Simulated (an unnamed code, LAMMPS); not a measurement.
# Site preference of a vacancy of Si in glassy 69SiO2-19Al2O3-6SrO-6Li2O (mol %) (106 atoms): runs compared

At which site of glassy 69SiO2-19Al2O3-6SrO-6Li2O (mol %) (106 atoms) does a vacancy of Si cost least, and what about the site decides it?

Computed with the unnamed code: Kohn-Sham DFT, PBE, PAW (set soft_2), plane waves.

**1. The cell as built**

The cell holds 106 atoms: 22 Si, 12 Al, 2 Sr, 4 Li and 66 O. Its edges and angles: a = 11.040 Å, b = 11.040 Å, c = 11.040 Å, α = 90.0°, β = 90.0°, γ = 90.0°. 106 atoms (22 Si, 12 Al, 2 Sr, 4 Li, 66 O) placed at random at 2.72 g/cm³, melted at 4000 K for 10 ps at fixed volume with the Morse and Coulomb pair potential with partial charges (Pedone, Malavasi, Menziani, Cormack and Segre, J. Phys. Chem. B 110, 11780 (2006)). Quenched from 4000 K to 300 K at 50 K/ps and fixed volume, held 5 ps.

Limits known from the start: The quench rate of 50 K/ps far exceeds what a furnace or splat quench reaches, so expect more defects and frozen-in strain than in a real sample. The starting topology of bonds comes from the classical model, and needn't be the one that DFT or experiment would give. Only the Γ point is sampled, in a cell whose shortest periodic width is 11 Å.

**2. The reference run**

The reference is a single point at the end of the relaxation.

Every defect cell starts from the geometry of this run and is relaxed in the fixed cell.

Its input, with most atom lines left out:

```yaml
crystal:
  lattice:
    - [11.0396, 0.0, 0.0]
    - [0.0, 11.0396, 0.0]
    - [0.0, 0.0, 11.0396]
  atoms:
    - { symbol: Si, position: [0.79367, 0.13609, 0.4524] }
    - { symbol: Si, position: [0.04475, 0.68865, 0.3722] }
    - { symbol: Si, position: [0.45803, 0.21214, 0.63233] }
    - { symbol: Si, position: [0.46361, 0.14463, 0.16511] }
    - { symbol: Si, position: [0.90352, 0.39832, 0.62931] }
    - { symbol: Si, position: [0.70643, 0.87432, 0.37545] }
    - { symbol: Si, position: [0.26128, 0.71595, 0.73239] }
    [... atom lines 8 to 106 left out ...]
kpoints:
  mp_grid: { grid: [1, 1, 1] }
hamiltonian:
  xc: pbe
scf:
  occupations: { method: fermi_dirac, width: 0.05 }
output:
  forces: true
  stress: true
  populations: true
  dos:
    method: { smearing: { sigma: 0.1 } }
    de: 0.1
    projected: { site_lists: { Al: [Al], Li: [Li], O: [O], Si: [Si], Sr: [Sr] } }
  eigenvalues: true
  write_density: true
  write_potential: true
  volumetric_format: npy
```

| Property | Result |
| --- | --- |
| free energy per atom | -621.8859 eV/atom |
| r.m.s. force component | 0.00672 eV/Å |
| pressure | -0.4062 GPa |

Filled and empty levels are parted by 3.82 eV (at Γ alone); a semilocal functional tends to put such gaps too low. In a disordered cell it changes from sample to sample, and tail or defect levels can set it.

**3. The runs**

Each row is one run, on 4 threads of Intel Xeon 6975P-C (Granite Rapids), shared host. The free energy is the program's total, comparable only between runs with the same functional, potentials and atoms.

```tsv
run	atoms	outcome	ionic steps, all passes	free energy (eV)	time	host memory (GiB)
Single point at the start	106	converged	-	-65912.229	11 s	1.9
Relaxation	106	converged	14	-65919.906	64 s	1.9
Single point at the relaxed geometry	106	converged	-	-65919.906	9.4 s	1.9
Vacancy of Si, site Si6	105	converged	26	-65272.218	7.5 min	3.2
Vacancy of Si, site Si10	105	converged	26	-65272.037	7.7 min	3.0
Vacancy of Si, site Si17	105	converged	20	-65270.910	4.8 min	3.0
Vacancy of Si, site Si4	105	converged	22	-65270.758	6 min	3.1
Vacancy of Si, site Si12	105	converged	37	-65269.916	9.3 min	3.1
Vacancy of Si, site Si19	105	converged	23	-65271.236	7.1 min	3.0
```

The surroundings of site Si6, the cheapest one, after relaxation: 14 atoms, nearest first, with positions taken from that point. Atoms keep their numbers of the cell before the removal, where the removed atom was number 6.

```tsv
atom	x	y	z	distance (Å)	bonds	moment (μB)
Li38	0.33	-0.57	0.01	0.66	4	0.00
O42	0.34	1.37	0.45	1.48	2	0.43
O101	-1.36	-0.51	-0.77	1.64	2	0.82
O45	0.59	-0.29	1.90	2.01	3	0.25
O96	0.76	-0.95	-1.83	2.20	2	0.45
O91	-0.41	-2.81	0.09	2.84	2	0.13
Si1	1.00	2.78	0.92	3.10	4	0.00
O46	-1.91	0.43	2.45	3.13	2	0.00
Si22	-0.57	-0.24	3.07	3.13	4	0.00
Si14	1.62	-0.03	-2.89	3.31	4	0.00
O51	2.96	-1.11	1.11	3.35	2	0.06
Al34	2.34	-0.16	2.41	3.36	4	0.00
Al25	-2.91	-0.77	-1.58	3.40	4	0.00
O44	2.32	1.27	-2.24	3.46	2	0.00
```

The column of bonds counts only the pairs O-Si within 2.16 Å, O-Al within 2.19 Å, O-Li within 2.27 Å, O-Sr within 3.27 Å; other neighbours, such as metal atoms beside each other in a compound, aren't counted, and periodic images can show an atom twice.

**4. The sites compared**

All these cells hold the same atoms, so their energies can be compared with no chemical potential.

```tsv
site	neighbours	mean distance (Å)	atoms within 6 Å	energy over the best site (eV)	before relaxation (eV)	gain on relaxing (eV)	moment (μB)
Si6	O4	1.66	69	0.00	0.00	2.68	4.0
Si10	O5	1.74	71	0.18	0.86	3.37	4.0
Si19	O4	1.64	75	0.98	0.49	2.19	4.0
Si17	O4	1.62	70	1.31	0.68	2.06	4.0
Si4	O4	1.65	72	1.46	0.72	1.95	4.0
Si12	O4	1.64	69	2.30	1.67	2.05	4.0
```

**5. Findings**

The cheapest site is Si6 (4 neighbours, O4); the dearest, Si12 (4 neighbours, O4), costs 2.3 eV more. By coordination the energies over the best site are 0.00 to 2.30 eV with 4 neighbours and 0.18 eV with 5 neighbours. The chemistry differs between sites, which can decide the order more than coordination does: at Si6 Li moved to within 0.7 Å of the empty place; at Si19 Li moved to within 0.4 Å of the empty place. At Si6 (largest move 3.2 Å) and Si19 (largest move 2.7 Å) other atoms changed place, so the end state is more than the plain defect. Relaxation gains 1.9 to 3.4 eV and leaves the best site the same.

**Limits.** Defects are neutral and interact with their images. The reference ran with fermi-dirac smearing of 0.05 eV, but 6 of the 6 defect cells with fermi-dirac smearing of 0.025 eV, spin polarised. In a disordered cell the relaxation can also rearrange atoms far from the site. In the spin-polarised runs the search for a state of lower energy was switched off. Only 6 of the 22 Si sites were tried; unless symmetry makes the others alike to these, a cheaper one may exist. A local or semilocal functional tends to spread out the unpaired spin of such defects.

The DFT runs together took 44 min of wall time.

[Logs are printed without paths, hosts, clocks, repeated set-up lines and the standing remarks that a program may print on its own settings, such as how far it seeks lower states.]

[Hosts, paths, dates, database ids (printed as entryN), source tags and the programs' standing remarks are cut or masked in the printed files.]
